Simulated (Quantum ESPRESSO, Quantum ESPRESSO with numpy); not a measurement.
# BeS: deformation potentials from strained cells, part 2 of 2

What does a small strain do to the gap and valleys of BeS?

Quantum ESPRESSO 7.5; DFT PBEsol, scalar-relativistic, plane waves, PseudoDojo norm-conserving pseudopotentials.

So far. Step 6 (Ground state of the strained cell: uniform, -1 %): The run ends at a pressure of 2.45 GPa. Step 8 (Ground state of the strained cell: along z, +1 %): The run ends at a pressure of -1.51 GPa.

The database entry behind the starting cell differs from later determinations by our own check (0.1 to 0.3 % short, probably kX units), so it need not match the best structure at ambient conditions.

### Step 10. Ground state of the strained cell: along z, -1 %

The same strain reversed: the difference of the two runs gives the linear term.

The cell differs from the one that the last finished run ended in (a 3.447 → 3.412 Å, b 3.447 → 3.412 Å, α 60.2 → 59.8°, β 60.2 → 59.8°, γ 59.7 → 60.3°).

scf.in reads:

```
 &control
    calculation='scf',
    prefix='x',
    outdir='./tmp',
    pseudo_dir='./pseudo',
    tprnfor=.true.,
    tstress=.true.,
 /
 &system
    ibrav=0,
    nat=2,
    ntyp=2,
    ecutwfc=88.0,
    occupations='fixed',
    nbnd=7,
 /
 &electrons
    conv_thr=1.0d-10,
    mixing_beta=0.7,
    electron_maxstep=100,
 /
ATOMIC_SPECIES
 Be      9.0122  Be.upf
 S      32.0600  S.upf
CELL_PARAMETERS angstrom
     0.000000000    2.425000000    2.400750000
     2.425000000    0.000000000    2.400750000
     2.425000000    2.425000000    0.000000000
ATOMIC_POSITIONS crystal
 Be     0.000000000   0.000000000   0.000000000
 S      0.750000000   0.750000000   0.750000000
K_POINTS automatic
 6 6 6 0 0 0
```

Run with:

```
$ OMP_NUM_THREADS=1 mpirun -n 4 pw.x -nk 4 -in scf.in > scf.out
```

What it wrote:

```text
[banner, memory and clock lines left out]
Program PWSCF v.7.5

     Message from routine setup:
     using ibrav=0 with symmetry is DISCOURAGED, use correct ibrav instead

     G-vector sticks info

     bravais-lattice index     =            0
     lattice parameter (alat)  =       6.4484  a.u.
     unit-cell volume          =     190.5448 (a.u.)^3
     number of atoms/cell      =            2
     number of atomic types    =            2
     number of electrons       =        10.00
[...]
atom    2 type  2   force =     0.00000000    0.00000000   -0.00000000

     Total force =     0.000000     Total SCF correction =     0.000000

     Computing stress (Cartesian axis) and pressure

          total   stress  (Ry/bohr**3)                   (kbar)     P=        3.92
   0.00000539   0.00000000   0.00000000            0.79        0.00        0.00
   0.00000000   0.00000539  -0.00000000            0.00        0.79       -0.00
   0.00000000  -0.00000000   0.00006909            0.00       -0.00       10.16

     XML data file, charge density, pseudopotentials, collected wavefunctions
[key lines of the parts left out:]
!    total energy              =     -49.96130281 Ry
convergence has been achieved in   9 iterations
```

It took 3.5 s on 4 MPI ranks of Intel Xeon Platinum 8488C (Sapphire Rapids), shared host; peak memory 0.27 GiB; 13 s of CPU time.

The run ends at a pressure of 0.39 GPa.

### Step 11. Strained cell: along z, -1 %

bands.in reads:

```
 &control
  verbosity = 'high'
    calculation='bands',
    prefix='x',
    outdir='./tmp',
    pseudo_dir='./pseudo',
 /
 &system
  nbnd = 13
    ibrav=0,
    nat=2,
    ntyp=2,
    ecutwfc=88.0,
    occupations='fixed',
 /
 &electrons
  diago_full_acc = .true.
  diago_thr_init = 1.0d-9
    conv_thr=1.0d-10,
    mixing_beta=0.7,
    electron_maxstep=100,
 /
ATOMIC_SPECIES
 Be      9.0122  Be.upf
 S      32.0600  S.upf
CELL_PARAMETERS angstrom
     0.000000000    2.425000000    2.400750000
     2.425000000    0.000000000    2.400750000
     2.425000000    2.425000000    0.000000000
ATOMIC_POSITIONS crystal
 Be     0.000000000   0.000000000   0.000000000
 S      0.750000000   0.750000000   0.750000000
K_POINTS crystal
 4
   0.000000000  0.500000000  0.500000000 1
   0.500000000  0.000000000  0.500000000 1
   0.500000000  0.500000000  0.000000000 1
   0.000000000  0.000000000  0.000000000 1
```

Run with:

```
$ OMP_NUM_THREADS=1 mpirun -n 4 pw.x -nk 4 -in bands.in > bands.out
```

What it wrote:

```text
[banner, memory and clock lines left out]
Program PWSCF v.7.5

     Atomic positions and unit cell read from directory:
     ./tmp/x.save/

     Message from routine setup:
     using ibrav=0 with symmetry is DISCOURAGED, use correct ibrav instead

     G-vector sticks info

     bravais-lattice index     =            0
     lattice parameter (alat)  =       6.4484  a.u.
     unit-cell volume          =     190.5448 (a.u.)^3
     number of atoms/cell      =            2
     number of atomic types    =            2
     number of electrons       =        10.00
[...]
18.4110  21.1049  21.6413  22.2175  22.3140

          k = 0.0000 0.7036 0.0000 (  2666 PWs)   bands (ev):

   -92.4343  -5.9632   0.4800   2.9326   2.9488   8.5493  10.4345  18.3552
    18.4110  21.1049  21.6413  22.2175  22.3140

          k = 0.0000 0.0000 0.7107 (  2666 PWs)   bands (ev):

   -92.4343  -5.9149   0.5504   2.8592   2.8592   8.4707  10.3403  18.3886
    18.3886  21.2353  21.6212  22.2702  22.2702

          k = 0.0000 0.0000 0.0000 (  2701 PWs)   bands (ev):

   -92.4344  -8.1628   5.5988   5.5988   5.6519  11.1977  11.2105  11.2105
    11.4063  18.1245  18.3382  20.4182  21.9163

     XML data file, pseudopotentials, collected wavefunctions
```

Wall time 1.7 s (4 MPI ranks); peak memory 0.27 GiB; 6.1 s of CPU time.

From the highest filled level of the list; bands 1 to 5 are filled. Levels at the listed points:

```csv
k1,k2,k3,band 3 (eV),band 4 (eV),band 5 (eV),band 6 (eV),band 7 (eV),band 8 (eV)
0,0.5,0.5,-5.172,-2.719,-2.703,2.897,4.783,12.7
0.5,0,0.5,-5.172,-2.719,-2.703,2.897,4.783,12.7
0.5,0.5,0,-5.101,-2.793,-2.793,2.819,4.688,12.74
0,0,0,-0.0531,-0.0531,0,5.546,5.559,5.559
```

### Step 12. Ground state of the strained cell: shear along [111], +1 %

A shear along [111] gives the trigonal potential and C44. The ions follow it, since the sublattices can shift against each other.

The cell differs from the one that the last finished run ended in (a 3.412 → 3.464 Å, b 3.412 → 3.464 Å, c 3.429 → 3.464 Å, α 59.8 → 58.7°, β 59.8 → 58.7°, γ 60.3 → 58.7°).

relax.in reads:

```
 &control
    calculation='relax',
    prefix='x',
    outdir='./tmp',
    pseudo_dir='./pseudo',
    tprnfor=.true.,
    tstress=.true.,
    forc_conv_thr=1.5d-04,
    etot_conv_thr=1.0d-06,
    nstep=40,
 /
 &system
    ibrav=0,
    nat=2,
    ntyp=2,
    ecutwfc=88.0,
    occupations='fixed',
    nbnd=7,
 /
 &electrons
    conv_thr=1.0d-10,
    mixing_beta=0.7,
    electron_maxstep=100,
 /
 &ions
 /
ATOMIC_SPECIES
 Be      9.0122  Be.upf
 S      32.0600  S.upf
CELL_PARAMETERS angstrom
     0.048500000    2.449250000    2.449250000
     2.449250000    0.048500000    2.449250000
     2.449250000    2.449250000    0.048500000
ATOMIC_POSITIONS crystal
 Be     0.000000000   0.000000000   0.000000000
 S      0.750000000   0.750000000   0.750000000
K_POINTS automatic
 6 6 6 0 0 0
```

Run with:

```
$ OMP_NUM_THREADS=1 mpirun -n 4 pw.x -nk 4 -in relax.in > relax.out
```

What it wrote:

```text
[banner, memory and clock lines left out]
Program PWSCF v.7.5

     Message from routine setup:
     using ibrav=0 with symmetry is DISCOURAGED, use correct ibrav instead

     G-vector sticks info

     bravais-lattice index     =            0
     lattice parameter (alat)  =       6.5462  a.u.
     unit-cell volume          =     192.4121 (a.u.)^3
     number of atoms/cell      =            2
     number of atomic types    =            2
     number of electrons       =        10.00
[...]
Gradient error          =      4.6E-07 Ry/Bohr

     bfgs converged in   5 scf cycles and   4 bfgs steps
     (criteria: energy <  1.0E-06 Ry, force <  1.5E-04 Ry/Bohr)

     End of BFGS Geometry Optimization

     Final energy             =     -49.9606919419 Ry

     File ./tmp/x.bfgs deleted, as requested
Begin final coordinates

ATOMIC_POSITIONS (crystal)
Be              -0.0010490177       -0.0010490177       -0.0010490177
S                0.7510490177        0.7510490177        0.7510490177
End final coordinates

     XML data file, charge density, pseudopotentials, collected wavefunctions
[key lines of the parts left out:]
!    total energy              =     -49.96069194 Ry
convergence has been achieved in   4 iterations
```

Run time: 8.8 s. Hardware: 4 MPI ranks; peak memory 0.27 GiB.

The relaxation ends 0.6 meV an atom lower, with a largest force of 2.0e-5 eV/Å.

### Step 13. Strained cell: shear along [111], +1 %

bands.in, as its differences from that of step 11:

```diff
@@ -22,3 +22,3 @@
  /
-ATOMIC_SPECIES
+ ATOMIC_SPECIES
  Be      9.0122  Be.upf
@@ -26,8 +26,8 @@
 CELL_PARAMETERS angstrom
-     0.000000000    2.425000000    2.400750000
-     2.425000000    0.000000000    2.400750000
-     2.425000000    2.425000000    0.000000000
+     0.048500000    2.449250000    2.449250000
+     2.449250000    0.048500000    2.449250000
+     2.449250000    2.449250000    0.048500000
 ATOMIC_POSITIONS crystal
- Be     0.000000000   0.000000000   0.000000000
- S      0.750000000   0.750000000   0.750000000
+ Be    -0.001049018  -0.001049018  -0.001049018
+ S      0.751049018   0.751049018   0.751049018
 K_POINTS crystal
```

Run with:

```
$ OMP_NUM_THREADS=1 mpirun -n 4 pw.x -nk 4 -in bands.in > bands.out
```

What it wrote:

```text
[banner, memory and clock lines left out]
Program PWSCF v.7.5

     Atomic positions and unit cell read from directory:
     ./tmp/x.save/

     Message from routine setup:
     using ibrav=0 with symmetry is DISCOURAGED, use correct ibrav instead

     G-vector sticks info

     bravais-lattice index     =            0
     lattice parameter (alat)  =       6.5462  a.u.
     unit-cell volume          =     192.4121 (a.u.)^3
     number of atoms/cell      =            2
     number of atomic types    =            2
     number of electrons       =        10.00
[...]
18.2083  20.8893  21.4931  22.0726  22.1421

          k =-0.0071 0.7144-0.0071 (  2684 PWs)   bands (ev):

   -92.5791  -6.0291   0.4382   2.7119   2.9650   8.4187  10.3128  18.1176
    18.2083  20.8893  21.4931  22.0726  22.1421

          k =-0.0071-0.0071 0.7144 (  2684 PWs)   bands (ev):

   -92.5791  -6.0291   0.4382   2.7119   2.9650   8.4187  10.3128  18.1176
    18.2083  20.8893  21.4931  22.0726  22.1421

          k = 0.0000 0.0000 0.0000 (  2687 PWs)   bands (ev):

   -92.5792  -8.2111   5.3445   5.5842   5.5842  10.6615  11.2315  11.2315
    11.3921  18.1082  18.1082  20.2367  21.8152

     XML data file, pseudopotentials, collected wavefunctions
```

The job ended after 1.7 s (4 MPI ranks; peak memory 0.27 GiB; 6.1 s of CPU time).

From the highest filled level of the list; bands 1 to 5 are filled. Levels at the listed points:

```csv
k1,k2,k3,band 3 (eV),band 4 (eV),band 5 (eV),band 6 (eV),band 7 (eV),band 8 (eV)
0,0.5,0.5,-5.146,-2.872,-2.619,2.834,4.729,12.53
0.5,0,0.5,-5.146,-2.872,-2.619,2.834,4.729,12.53
0.5,0.5,0,-5.146,-2.872,-2.619,2.834,4.729,12.53
0,0,0,-0.2397,0,0,5.077,5.647,5.647
```

### Step 14. Ground state of the strained cell: shear along [111], -1 %

The same strain reversed: the difference of the two runs gives the linear term.

The cell differs from the one that the last finished run ended in (a 3.464 → 3.396 Å, b 3.464 → 3.396 Å, c 3.464 → 3.396 Å, α 58.7 → 61.3°, β 58.7 → 61.3°, γ 58.7 → 61.3°).

relax.in, as its differences from that of step 12:

```diff
@@ -30,5 +30,5 @@
 CELL_PARAMETERS angstrom
-     0.048500000    2.449250000    2.449250000
-     2.449250000    0.048500000    2.449250000
-     2.449250000    2.449250000    0.048500000
+    -0.048500000    2.400750000    2.400750000
+     2.400750000   -0.048500000    2.400750000
+     2.400750000    2.400750000   -0.048500000
 ATOMIC_POSITIONS crystal
```

Run with:

```
$ OMP_NUM_THREADS=1 mpirun -n 4 pw.x -nk 4 -in relax.in > relax.out
```

What it wrote:

```text
[banner, memory and clock lines left out]
Program PWSCF v.7.5

     Message from routine setup:
     using ibrav=0 with symmetry is DISCOURAGED, use correct ibrav instead

     G-vector sticks info

     bravais-lattice index     =            0
     lattice parameter (alat)  =       6.4166  a.u.
     unit-cell volume          =     192.4113 (a.u.)^3
     number of atoms/cell      =            2
     number of atomic types    =            2
     number of electrons       =        10.00
[...]
Gradient error          =      1.3E-05 Ry/Bohr

     bfgs converged in   5 scf cycles and   4 bfgs steps
     (criteria: energy <  1.0E-06 Ry, force <  1.5E-04 Ry/Bohr)

     End of BFGS Geometry Optimization

     Final energy             =     -49.9606887090 Ry

     File ./tmp/x.bfgs deleted, as requested
Begin final coordinates

ATOMIC_POSITIONS (crystal)
Be               0.0012252344        0.0012252344        0.0012252344
S                0.7487747656        0.7487747656        0.7487747656
End final coordinates

     XML data file, charge density, pseudopotentials, collected wavefunctions
[key lines of the parts left out:]
!    total energy              =     -49.96068871 Ry
convergence has been achieved in   3 iterations
```

It took 8.6 s on 4 MPI ranks; peak memory 0.27 GiB.

The relaxation ends 0.9 meV an atom lower, with a largest force of 5.8e-4 eV/Å.

### Step 15. Strained cell: shear along [111], -1 %

bands.in, as its differences from that of step 13:

```diff
@@ -26,8 +26,8 @@
 CELL_PARAMETERS angstrom
-     0.048500000    2.449250000    2.449250000
-     2.449250000    0.048500000    2.449250000
-     2.449250000    2.449250000    0.048500000
+    -0.048500000    2.400750000    2.400750000
+     2.400750000   -0.048500000    2.400750000
+     2.400750000    2.400750000   -0.048500000
 ATOMIC_POSITIONS crystal
- Be    -0.001049018  -0.001049018  -0.001049018
- S      0.751049018   0.751049018   0.751049018
+ Be     0.001225234   0.001225234   0.001225234
+ S      0.748774766   0.748774766   0.748774766
 K_POINTS crystal
```

Run with:

```
$ OMP_NUM_THREADS=1 mpirun -n 4 pw.x -nk 4 -in bands.in > bands.out
```

What it wrote:

```text
[banner, memory and clock lines left out]
Program PWSCF v.7.5

     Atomic positions and unit cell read from directory:
     ./tmp/x.save/

     Message from routine setup:
     using ibrav=0 with symmetry is DISCOURAGED, use correct ibrav instead

     G-vector sticks info

     bravais-lattice index     =            0
     lattice parameter (alat)  =       6.4166  a.u.
     unit-cell volume          =     192.4113 (a.u.)^3
     number of atoms/cell      =            2
     number of atomic types    =            2
     number of electrons       =        10.00
[...]
18.2337  20.8854  21.4892  22.0836  22.1375

          k = 0.0071 0.7002 0.0071 (  2690 PWs)   bands (ev):

   -92.5794  -6.0288   0.4388   2.7038   2.9735   8.4177  10.3138  18.0942
    18.2337  20.8854  21.4892  22.0836  22.1375

          k = 0.0071 0.0071 0.7002 (  2690 PWs)   bands (ev):

   -92.5794  -6.0288   0.4388   2.7038   2.9735   8.4177  10.3138  18.0942
    18.2337  20.8854  21.4892  22.0836  22.1375

          k = 0.0000 0.0000 0.0000 (  2709 PWs)   bands (ev):

   -92.5795  -8.2109   5.4295   5.4295   5.6540  10.9648  10.9695  10.9695
    11.6133  18.1084  18.1084  20.2369  21.8397

     XML data file, pseudopotentials, collected wavefunctions
```

It took 1.8 s on 4 MPI ranks; peak memory 0.27 GiB; 6.5 s of CPU time.

From the highest filled level of the list; bands 1 to 5 are filled. Levels at the listed points:

```csv
k1,k2,k3,band 3 (eV),band 4 (eV),band 5 (eV),band 6 (eV),band 7 (eV),band 8 (eV)
0,0.5,0.5,-5.215,-2.95,-2.681,2.764,4.66,12.44
0.5,0,0.5,-5.215,-2.95,-2.681,2.764,4.66,12.44
0.5,0.5,0,-5.215,-2.95,-2.681,2.764,4.66,12.44
0,0,0,-0.2246,-0.2246,0,5.311,5.316,5.316
```

### Step 16. Deformation potentials

Levels of different cells share no zero. Differences between bands need none; single edges are taken against the potential at the nuclei and a deep semicore band.

This step: DFT PBEsol, scalar-relativistic, plane waves, PseudoDojo norm-conserving pseudopotentials (Quantum ESPRESSO with numpy post-processing).

This step gave:

```yaml
bulk_modulus: 95.2 GPa
conduction_volume_potential: 5.142 eV, from the deepest semicore band
valence_volume_potential: 2.91 eV, from the deepest semicore band
c11: 158 GPa
c12: 63.6 GPa
c44: 82.1 GPa
shear_deformation_potential_b: -1.781 eV (Bir-Pikus, valence band at Γ)
shear_deformation_potential_d: -4.468 eV (Bir-Pikus, valence band at Γ)
u_of_the_x_valleys: 7.75 eV, Herring-Vogt Xi_u of that conduction valley
effective_acoustic_potentials: 7.32, 6.66 eV, electrons and holes, as the scattering model takes them: the volume part, with a shear part where a uniaxial potential or b and d were obtained; below cubic symmetry the r.m.s. over the strain directions that were run, each counted once
volume_deformation_potential_of_the_gap: 2.232 eV, dE_gap/dlnV
pressure_coefficient_of_the_gap: -23.4 meV/GPa
```

Central differences at +-0.01; hydro per unit volume strain; trig: xy = yz = xz; mean over a degenerate set; potential at the nuclei: smooth potential under a Gaussian of 0.2 Å, mean over atoms; neither reference gives absolute potentials. Deformation, by row:

```csv
strain,band,point,kx (Å⁻¹),ky (Å⁻¹),kz (Å⁻¹),"dE/d(strain), from the electrostatic potential at the nuclei (eV)",the same from the deepest semicore band (eV),lowest branch less the mean (eV),highest branch less the mean (eV)
hydro,conduction,X,-1.296,0,0,3.24,5.142,-,-
hydro,valence,Γ,0,0,0,1.008,2.91,0,0
zz,conduction,X,-1.296,0,0,0.658,2.56,-,-
zz,conduction,X,0,0,-1.296,8.408,10.31,-,-
zz,valence,Γ,0,0,0,1.011,2.913,-3.563,1.781
trig,conduction,X,-1.296,0,0,0.05,0.04,-,-
trig,valence,Γ,0,0,0,-0.003,-0.013,-15.48,7.738
```

One per cent more volume, by uniform scaling, moves the gap of 2.93 eV by +22 meV.

### Step 17. Summary of results

| Item | Value |
| --- | --- |
| bulk modulus | 95.2 GPa |
| conduction volume potential | 5.142 eV, from the deepest semicore band |
| valence volume potential | 2.91 eV, from the deepest semicore band |
| C11 | 158 GPa |
| C12 | 63.6 GPa |
| C44 | 82.1 GPa |
| shear deformation potential b | -1.781 eV (Bir-Pikus, valence band at Γ) |
| shear deformation potential d | -4.468 eV (Bir-Pikus, valence band at Γ) |
| Ξu of the X valleys | 7.75 eV, Herring-Vogt Xi_u of that conduction valley |
| effective acoustic potentials | 7.32, 6.66 eV, electrons and holes, as the scattering model takes them: the volume part, with a shear part where a uniaxial potential or b and d were obtained; below cubic symmetry the r.m.s. over the strain directions that were run, each counted once |
| volume deformation potential of the gap | 2.232 eV, dE_gap/dlnV |
| pressure coefficient of the gap | -23.4 meV/GPa |

**Reading.** The gap changes by 2.23 eV per unit of uniform volume strain, and by -23 meV per GPa of hydrostatic pressure. Uniform shrinking of the cell narrows the gap. A stretch along a cube axis splits the equivalent conduction valleys, which repopulates them and changes the conductivity mass. Differences between bands need no reference. Shifts of a single edge depend on the reference, and neither one used here is absolute. Without spin–orbit coupling the valence top is threefold; the coupling would split off one band and change the heavy-hole masses.

[Launcher and loader lines and one remark on files are left out of these logs.]

[Logs are printed without paths, hosts, clocks, repeated set-up lines and the standing remarks that a program may print on its own settings, such as how far it seeks lower states.]

[Hosts, paths, dates, database ids (printed as entryN), source tags and the programs' standing remarks are cut or masked in the printed files.]
